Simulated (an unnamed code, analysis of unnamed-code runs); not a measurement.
# The antisite Li_Zn in Li2ZnCl4 (Fd-3m) at charge −1

How does the lattice of Li2ZnCl4 (Fd-3m) respond to Li_Zn at charge −1, and which states lie at the filling edge? The model is a cell of 56 host atoms with 1 Zn taken out and 1 Li put in.

Method: plane-wave PAW DFT, PBEsol; relaxation and single points of a defect supercell at fixed charge in a uniform background, in the unnamed code.

## 1. The structure

The cell holds 56 atoms: 17 Li, 7 Zn and 32 Cl. Its edges and angles: a = 10.232 Å, b = 10.232 Å, c = 10.232 Å, α = 90.0°, β = 90.0°, γ = 90.0°. It derives from Li2ZnCl4 (space group Fd-3m). Nearest the centre at fractional (0.250, 0.250, 0.250): Li21 at 0.00 Å, Cl33 at 2.28 Å, Cl49 at 2.28 Å, Cl25 at 2.28 Å, Cl53 at 2.28 Å, Li11 at 4.24 Å, Li6 at 4.24 Å, Li15 at 4.24 Å. The cell carries charge −1.

Screening for the image-charge correction: ε∞ = 3.24, ε0 = 8.04, from a response run on this crystal (DFPT, PBEsol) at that run's own cell.

The cell's shortest repeat is 10.2 Å.

## 2. Relaxation, PBEsol

Random displacements of about 0.05 Å break the site symmetry at the start, so that the relaxation can reach a distorted minimum if there is one. Forces are taken at the zone centre alone. The cell holds 1 electron more than the neutral one, with a uniform background that keeps it neutral on the whole.

File qm1.relax_smeared/input.yaml:

```yaml
crystal:
  lattice:
    - [10.23227833, 0.0, 0.0]
    - [0.0, 10.23227833, 0.0]
    - [0.0, 0.0, 10.23227833]
  atoms:
    - { symbol: Li, position: [0.375, 0.375, 0.625] }
    - { symbol: Li, position: [0.375, 0.875, 0.125] }
    - { symbol: Li, position: [0.875, 0.375, 0.125] }
    - { symbol: Li, position: [0.875, 0.875, 0.625] }
    - { symbol: Li, position: [0.375, 0.125, 0.875] }
    - { symbol: Li, position: [0.375, 0.625, 0.375] }
    - { symbol: Li, position: [0.875, 0.125, 0.375] }
    - { symbol: Li, position: [0.875, 0.625, 0.875] }
    - { symbol: Li, position: [0.125, 0.125, 0.625] }
    - { symbol: Li, position: [0.125, 0.625, 0.125] }
    - { symbol: Li, position: [0.625, 0.125, 0.125] }
    - { symbol: Li, position: [0.625, 0.625, 0.625] }
    - { symbol: Li, position: [0.125, 0.375, 0.875] }
    - { symbol: Li, position: [0.125, 0.875, 0.375] }
    - { symbol: Li, position: [0.625, 0.375, 0.375] }
    - { symbol: Li, position: [0.625, 0.875, 0.875] }
    - { symbol: Zn, position: [0.0, 0.0, 0.0] }
    - { symbol: Zn, position: [0.0, 0.5, 0.5] }
    - { symbol: Zn, position: [0.5, 0.0, 0.5] }
    - { symbol: Zn, position: [0.5, 0.5, 0.0] }
    - { symbol: Li, position: [0.25, 0.25, 0.25] }
    - { symbol: Zn, position: [0.25, 0.75, 0.75] }
    - { symbol: Zn, position: [0.75, 0.25, 0.75] }
    - { symbol: Zn, position: [0.75, 0.75, 0.25] }
    - { symbol: Cl, position: [0.37837204, 0.12162796, 0.12162796] }
    - { symbol: Cl, position: [0.37837204, 0.62162796, 0.62162796] }
    - { symbol: Cl, position: [0.87837204, 0.12162796, 0.62162796] }
    - { symbol: Cl, position: [0.87837204, 0.62162796, 0.12162796] }
    - { symbol: Cl, position: [0.37162796, 0.37162796, 0.87162796] }
    - { symbol: Cl, position: [0.37162796, 0.87162796, 0.37162796] }
    - { symbol: Cl, position: [0.87162796, 0.37162796, 0.37162796] }
    - { symbol: Cl, position: [0.87162796, 0.87162796, 0.87162796] }
    - { symbol: Cl, position: [0.37837204, 0.37837204, 0.37837204] }
    - { symbol: Cl, position: [0.37837204, 0.87837204, 0.87837204] }
    - { symbol: Cl, position: [0.87837204, 0.37837204, 0.87837204] }
    - { symbol: Cl, position: [0.87837204, 0.87837204, 0.37837204] }
    - { symbol: Cl, position: [0.37162796, 0.12837204, 0.62837204] }
    - { symbol: Cl, position: [0.37162796, 0.62837204, 0.12837204] }
    - { symbol: Cl, position: [0.87162796, 0.12837204, 0.12837204] }
    - { symbol: Cl, position: [0.87162796, 0.62837204, 0.62837204] }
    - { symbol: Cl, position: [0.12837204, 0.37162796, 0.62837204] }
    - { symbol: Cl, position: [0.12837204, 0.87162796, 0.12837204] }
    - { symbol: Cl, position: [0.62837204, 0.37162796, 0.12837204] }
    - { symbol: Cl, position: [0.62837204, 0.87162796, 0.62837204] }
    - { symbol: Cl, position: [0.12837204, 0.12837204, 0.87162796] }
    - { symbol: Cl, position: [0.12837204, 0.62837204, 0.37162796] }
    - { symbol: Cl, position: [0.62837204, 0.12837204, 0.37162796] }
    - { symbol: Cl, position: [0.62837204, 0.62837204, 0.87162796] }
    - { symbol: Cl, position: [0.12162796, 0.37837204, 0.12162796] }
    - { symbol: Cl, position: [0.12162796, 0.87837204, 0.62162796] }
    - { symbol: Cl, position: [0.62162796, 0.37837204, 0.62162796] }
    - { symbol: Cl, position: [0.62162796, 0.87837204, 0.12162796] }
    - { symbol: Cl, position: [0.12162796, 0.12162796, 0.37837204] }
    - { symbol: Cl, position: [0.12162796, 0.62162796, 0.87837204] }
    - { symbol: Cl, position: [0.62162796, 0.12162796, 0.87837204] }
    - { symbol: Cl, position: [0.62162796, 0.62162796, 0.37837204] }
  host:
    repeats: [1, 1, 1]
    atoms:
      - { symbol: Li, position: [0.375, 0.375, 0.625] }
      - { symbol: Li, position: [0.375, 0.875, 0.125] }
      # ... 54 more atoms of the perfect host
total_charge: -1
basis:
  ecutwfc: 420
  xc_grid: 2
hamiltonian:
  xc: pbesol
  pseudopotentials: { kind: paw, paw: { folder: soft_1 }, xc_functional: pbe }
kpoints:
  mp_grid: { grid: [1, 1, 1] }
scf:
  occupations: { method: fermi_dirac, width: 0.01 }
  max_iter: 100
output:
  forces: true
  charged_corrections:
    epsilon: 3.24
    static_epsilon: 8.04
    defect_position: [0.25, 0.25, 0.25]
relax:
  f_tol: 0.01
  max_steps: 80
  random_displacement: { amplitude: 0.05, seed: 6397 }
checkpoint:
  write: "../qm1.relax_smeared.run"
  compress: false
  write_wavefunctions: true
  write_every: 100000
```

Command:

```sh
$ dft run input.yaml --threads 4 --pin off --max-ram 7536MiB --backend cpu --events-out ev --progress --plain --runs-dir out
```

Numbers of over 12 decimals in the logs are rounded to 6 here.

The program printed:

```text
[... repeated set-up lines and file paths are left out, and long positions are rounded to six places ...]
Engine: dft, aarch64-unknown-linux-gnu
Pseudopotentials: kind: paw
Pseudopotential: Li, paw, valence charge 3, recommended cutoff 420 eV (normal), soft_1/Li.paw
Pseudopotential: Zn, paw, valence charge 12, recommended cutoff 420 eV (normal), soft_1/Zn.paw
Pseudopotential: Cl, paw, valence charge 7, recommended cutoff 420 eV (normal), soft_1/Cl.paw
Functional definition: PBEsol
  exchange = pbesol_x
  correlation = pbesol_c
Crystal: 56 atoms, lattice volume = 1071.315 Å³
Basis set: ecut = 420 eV, 20863 PW (Γ), exchange–correlation on 144×144×144 points (8 copies of the dense FFT grid, shifted against one another)
Bands: 236, of which v1, the nominal top of the filled ones, is band 180 counted from 1 (179 counted from 0)
Symmetry: 1 space group operations
k-points: 1
Non-local potential: Li, projectors of the file, l = 0: 3, l = 1: 2, l = 2: 1
Non-local potential: Zn, projectors of the file, l = 0: 2, l = 1: 2, l = 2: 3, l = 3: 1
Non-local potential: Cl, projectors of the file, l = 0: 2, l = 1: 2, l = 2: 1
PAW form: soft (Blöchl's): semilocal exchange-correlation on the pseudo side does not see the compensation charge
PAW frozen core: Zn, regenerated for the run's functional, and the local potential with it (the file was generated under x = pbe(κ = 0.804, μ = 0.219515), c = pbe(β = 0.066725))
PAW frozen core: Cl, regenerated for the run's functional, and the local potential with it (the file was generated under x = pbe(κ = 0.804, μ = 0.219515), c = pbe(β = 0.066725))
PAW one-centre angular grid: Li, 110 points (default); XC on 64 Gauss nodes
PAW one-centre angular grid: Zn, 590 points (default); XC on 64 Gauss nodes
PAW one-centre angular grid: Cl, 110 points (default); XC on 64 Gauss nodes
Initial density: superposition of atomic densities (chi_scale 0.1, normalization cell, long waves kept (reshape's long-wave potential 0.31 eV rms))
Initial wavefunctions: pseudopotential atomic-orbital guess
Functional: x = pbesol(κ = 0.804, μ = 0.123457), c = pbesol(β = 0.046)
SCF iter   1: F=—  HF=-60459.094270 eV  |F-HF|=—  |Δ(HF+E_count)|=         —  Δρ=7.64e-2  dr2=3.92e1  ethr=3.10e-3  ⟨swp⟩=7.0  Hψ=1132  notcnv=0  defer=43
preconditioner: auto → Resta (q_TF=auto, 2.275 Å⁻¹)  ε∞=3.3  [insulator: Δε(μ)=3.490 eV  Ē_g=13.562 eV  σ=0.010 eV  W_gap=1.00  n_scr=202 (ndim 8)  ℏωp=20.5 eV  f_vac=0.000  D(μ)=0.00/eV (n_scr^D=0)  ε∞_Penn≈3.3]
SCF iter   2: F=—  HF=-60446.431363 eV  |F-HF|=—  |Δ(HF+E_count)|=    1.27e1  Δρ=1.32e-2  dr2=2.04e0  ethr=3.10e-3  ⟨swp⟩=4.0  Hψ=549  notcnv=0  defer=49
SCF iter   3: F=—  HF=-60445.055941 eV  |F-HF|=—  |Δ(HF+E_count)|=    1.38e0  Δρ=1.05e-2  dr2=1.23e0  ethr=5.66e-4  ⟨swp⟩=2.0  Hψ=325  notcnv=0  defer=49
SCF iter   4: F=—  HF=-60444.945300 eV  |F-HF|=—  |Δ(HF+E_count)|=   1.11e-1  Δρ=5.57e-3  dr2=2.07e-1  ethr=3.41e-4  ⟨swp⟩=3.0  Hψ=417  notcnv=0  defer=49
SCF iter   5: F=—  HF=-60445.004908 eV  |F-HF|=—  |Δ(HF+E_count)|=   5.96e-2  Δρ=1.59e-3  dr2=2.69e-2  ethr=5.74e-5  ⟨swp⟩=3.0  Hψ=417  notcnv=0  defer=49
SCF iter   6: F=—  HF=-60444.999506 eV  |F-HF|=—  |Δ(HF+E_count)|=   5.40e-3  Δρ=9.91e-4  dr2=5.88e-3  ethr=7.46e-6  ⟨swp⟩=2.0  Hψ=325  notcnv=0  defer=49
SCF iter   7: F=—  HF=-60444.999591 eV  |F-HF|=—  |Δ(HF+E_count)|=   8.51e-5  Δρ=4.61e-4  dr2=1.25e-3  ethr=1.63e-6  ⟨swp⟩=2.0  Hψ=325  notcnv=0  defer=49
SCF iter   8: F=—  HF=-60445.001597 eV  |F-HF|=—  |Δ(HF+E_count)|=   2.01e-3  Δρ=2.35e-4  dr2=2.83e-4  ethr=3.48e-7  ⟨swp⟩=2.0  Hψ=325  notcnv=0  defer=49
SCF iter   9: F=-60445.001565 eV  HF=-60445.001563 eV  |F-HF|=2.09e-6  |Δ(HF+E_count)|=   3.37e-5  Δρ=1.28e-5  dr2=2.05e-6  ethr=6.94e-10  ⟨swp⟩=4.0  Hψ=983  notcnv=0
SCF 1 converged in 9 iterations: F = -60445.001565 eV  dr2 = 2.05e-6
  greatest PAW one-centre occupation: 1.000 electrons in one spin orbital (limit 2), on the Li atom at site 20 (counted from 0), in its partial waves of l = 0
relax step   1: F+E_penalty+E_count = -60445.00156521 eV  Δ(F+E_penalty+E_count) = +0.000e0 eV  max|allowed force component| = 6.141e-1 eV/Å  Δτ_max = 0.0000 Å  (9 SCF iters, dr2 threshold 2.50e-6 eV, accepted)
[... the SCF cycles and remarks between the steps are left out from here to the last step ...]
relax step   2: F+E_penalty+E_count = -60445.47650448 eV  Δ(F+E_penalty+E_count) = -4.749e-1 eV  max|allowed force component| = 3.430e-1 eV/Å  Δτ_max = 0.1115 Å  (7 SCF iters, dr2 threshold 2.36e-5 eV, accepted)
relax step   3: F+E_penalty+E_count = -60445.61915597 eV  Δ(F+E_penalty+E_count) = -1.427e-1 eV  max|allowed force component| = 2.088e-2 eV/Å  Δτ_max = 0.0821 Å  (6 SCF iters, dr2 threshold 7.35e-6 eV, accepted)
SCF iter   1: F=—  HF=-60445.618885 eV  |F-HF|=—  |Δ(HF+E_count)|=         —  Δρ=5.97e-4  dr2=2.24e-3  ethr=1.44e-5  ⟨swp⟩=5.0  Hψ=641  notcnv=0  defer=49
SCF iter   2: F=—  HF=-60445.618755 eV  |F-HF|=—  |Δ(HF+E_count)|=   1.30e-4  Δρ=3.13e-4  dr2=6.12e-4  ethr=6.23e-7  ⟨swp⟩=2.0  Hψ=274  notcnv=0  defer=49
SCF iter   3: F=—  HF=-60445.618774 eV  |F-HF|=—  |Δ(HF+E_count)|=   1.89e-5  Δρ=4.24e-5  dr2=2.00e-5  ethr=1.70e-7  ⟨swp⟩=2.0  Hψ=318  notcnv=0  defer=49
SCF iter   4: F=—  HF=-60445.620853 eV  |F-HF|=—  |Δ(HF+E_count)|=   2.08e-3  Δρ=3.74e-5  dr2=8.73e-6  ethr=5.56e-9  ⟨swp⟩=2.0  Hψ=367  notcnv=0  defer=49
SCF iter   5: F=—  HF=-60445.620850 eV  |F-HF|=—  |Δ(HF+E_count)|=   3.23e-6  Δρ=1.11e-5  dr2=1.30e-6  ethr=2.42e-9  ⟨swp⟩=2.0  Hψ=318  notcnv=0  defer=49
SCF iter   6: F=—  HF=-60445.620850 eV  |F-HF|=—  |Δ(HF+E_count)|=   3.65e-7  Δρ=3.25e-6  dr2=1.27e-7  ethr=3.60e-10  ⟨swp⟩=2.0  Hψ=318  notcnv=0  defer=49
SCF iter   7: F=-60445.620850 eV  HF=-60445.620850 eV  |F-HF|=9.17e-10  |Δ(HF+E_count)|=   7.58e-8  Δρ=8.18e-7  dr2=8.17e-9  ethr=2.78e-11  ⟨swp⟩=4.0  Hψ=696  notcnv=0
SCF 4 converged in 7 iterations: F = -60445.620850 eV  dr2 = 8.17e-9
relax step   4: F+E_penalty+E_count = -60445.62084959 eV  Δ(F+E_penalty+E_count) = -1.694e-3 eV  max|allowed force component| = 1.830e-3 eV/Å  Δτ_max = 0.0116 Å  (7 SCF iters, accepted)
NSCF: frozen V_eff on 1 k-points
the band table was solved once a step of the walk had ended and its energy, with any forces and stress, was formed, with the checks that follow a solve (1289 applications of the Hamiltonian). They found nothing against the state; [...]
SCF converged after 7 iterations
Free energy (F): -60445.620850 eV
Harris-Foulkes:  -60445.620850 eV  (|F-HF|=9.17e-10)
Internal energy: -60445.620850 eV  (E = F + TS)
E sigma→0 (E₀):  -60445.620850 eV
Fermi energy:    4.142029 eV
--- Per-component energies (eV) ---
  E_band       = -2210.521618
  E_kinetic    = 6213.850537
  E_local      = -26255.918295  (includes V_loc(G=0)·N_el)
  E_nonlocal   = 6452.543490
  E_hartree    = 9503.553114
  E_xc         = -4111.069617
  E_vxc        = -4284.244046  (∫ρ·V_xc dr)
  E_paw        = -33953.528901  (= ΣΔE_a)
  E_vpaw       = -3343.865723  (= ΣTr[D̂ρ^β])
  E_aug_tail   = 0.006076  (compensation charges beyond the density's cutoff)
  E_ewald      = -18303.148574
  E_core_change = 8.091321  (= ΣΔE_core)
  E_smearing   = -0.000000  (= −TS)
  E_closure    = 0.000000  (closes the sum)
  E_deformation_potential = -10.694366  (in the stress; not in F)
  Σ components = -60445.620850   (vs F -60445.620850, Δ=0.00e0)
--- Forces (eV/Å), atoms counted from 1 ---
  atom   1  Li    -0.00096744     0.00006728    -0.00025965
  atom   2  Li    -0.00154543     0.00104128     0.00093518
  [... 4 atoms left out ...]
  atom   7  Li     0.00020121     0.00034881    -0.00179224
  [... 6 atoms left out ...]
  atom  14  Li     0.00028122     0.00014923    -0.00095550
  atom  15  Li     0.00067214    -0.00060016    -0.00048880
  [... 5 atoms left out ...]
  atom  21  Li    -0.00056209    -0.00068799     0.00158665
  [... 3 atoms left out ...]
  atom  25  Cl     0.00022537    -0.00046332     0.00077832
  [... 7 atoms left out ...]
  atom  33  Cl     0.00055382    -0.00157707    -0.00018087
  [... 15 atoms left out ...]
  atom  49  Cl    -0.00017662    -0.00034794     0.00071159
  [... 3 atoms left out ...]
  atom  53  Cl     0.00065482    -0.00126640    -0.00060713
  [... 3 atoms left out ...]
  max |Σ_I F_I| component: 2.18e-5 eV/Å
--- Charged-cell corrections in eV (Makov–Payne, q = -1.000 e, ε = 8.040) ---
  F (periodic)     = -60445.620850  (uncorrected; the corrections below are reported, never added to it)
  E_corr1          = +0.248312  (monopole, q²α_M/2εL)
  F Makov-Payne    = -60445.372537  (F + E_corr1; no measured alignment; for a localised charge, not one spread in a band: unchecked)
  no potential alignment in this run, which stands beside a crystal: run the host's input off dft write-host-input, and read the two finished runs by dft place-levels (neither reads a slab, a wire or a sheet, whose cell leaves a vacuum)
--- Band table (eV) ---
  k-point 0: bands = ["-40.9637", "-40.9627", "-40.9625", "-40.9624", [... 228 left out ...] "11.9232", "11.9237", "11.9237", "11.9576"]
--- Relaxed structure (4 steps of the walk, 4 accepted, 0 SCFs on fresh bases) ---
  F+E_penalty+E_count = -60445.62084959 eV   max|allowed force component| = 1.830e-3 eV/Å
  atoms:
    - { symbol: Li, position: [0.374021, 0.374210, 0.616169] }
    - { symbol: Li, position: [0.374101, 0.883727, 0.125645] }
    [... 4 atoms left out ...]
    - { symbol: Li, position: [0.883505, 0.125527, 0.374673] }
    [... 6 atoms left out ...]
    - { symbol: Li, position: [0.125159, 0.883931, 0.374549] }
    - { symbol: Li, position: [0.615503, 0.374273, 0.374502] }
    [... 5 atoms left out ...]
    - { symbol: Li, position: [0.249571, 0.249946, 0.249973] }
    [... 3 atoms left out ...]
    - { symbol: Cl, position: [0.382828, 0.116619, 0.116860] }
    [... 7 atoms left out ...]
    - { symbol: Cl, position: [0.382718, 0.383178, 0.383346] }
    [... 15 atoms left out ...]
    - { symbol: Cl, position: [0.116295, 0.383184, 0.116820] }
    [... 3 atoms left out ...]
    - { symbol: Cl, position: [0.116332, 0.116768, 0.383404] }
    [... 3 atoms left out ...]
```

It took 23 s on 4 threads of Arm Neoverse V2, shared host; peak memory 1.1 GiB; 84 s of CPU time.

The steps of the relaxation:

| step | energy less that of the first step (eV) | largest force component (eV/Å) |
| --- | --- | --- |
| 1 | 0.0000 | 0.6141 |
| 2 | -0.4749 | 0.3430 |
| 3 | -0.6176 | 0.0209 |
| 4 | -0.6193 | 0.0018 |

The atoms that moved most (Å, from the sites as typed, ahead of the random displacement, the mean shift of all atoms taken out):

| atom | dx | dy | dz | length |
| --- | --- | --- | --- | --- |
| Li15 | -0.093 | -0.006 | -0.006 | 0.093 |
| Li14 | 0.006 | 0.093 | -0.006 | 0.093 |
| Li5 | -0.006 | 0.006 | 0.092 | 0.092 |
| Li1 | -0.006 | -0.007 | -0.091 | 0.092 |
| Li7 | 0.092 | 0.007 | -0.004 | 0.092 |
| Li6 | -0.006 | -0.091 | -0.005 | 0.091 |
| Li13 | 0.006 | -0.005 | 0.091 | 0.091 |
| Li3 | 0.091 | -0.005 | 0.006 | 0.091 |

The largest force component ends at 0.0018 eV/Å, within the tolerance of 0.01 eV/Å. The energy fell by 0.62 eV, counted from the randomly displaced start.

Neighbours of Li21 at the end:

| atom | distance (Å) |
| --- | --- |
| Cl49 | 2.361 |
| Cl25 | 2.361 |
| Cl33 | 2.362 |
| Cl53 | 2.362 |
| Li5 | 4.155 |
| Li15 | 4.155 |
| Li13 | 4.155 |
| Li3 | 4.156 |
| Li14 | 4.156 |
| Li6 | 4.156 |
| Li10 | 4.156 |
| Li1 | 4.157 |
| Li11 | 4.157 |
| Li7 | 4.157 |
| Li2 | 4.157 |
| Li9 | 4.159 |

(Part 1 of 2 ends here.)

[Logs are printed without paths, hosts, clocks, repeated set-up lines and the standing remarks that a program may print on its own settings, such as how far it seeks lower states.]

[Hosts, paths, dates, database ids (printed as entryN), source tags and the programs' standing remarks are cut or masked in the printed files.]

[A defect's name tells the site on which it was built; relaxed atoms can leave that site.]

[For some hosts the program warned that the k-mesh of the response run may be too coarse for force constants and the static dielectric constant; such warnings are not shown here.]
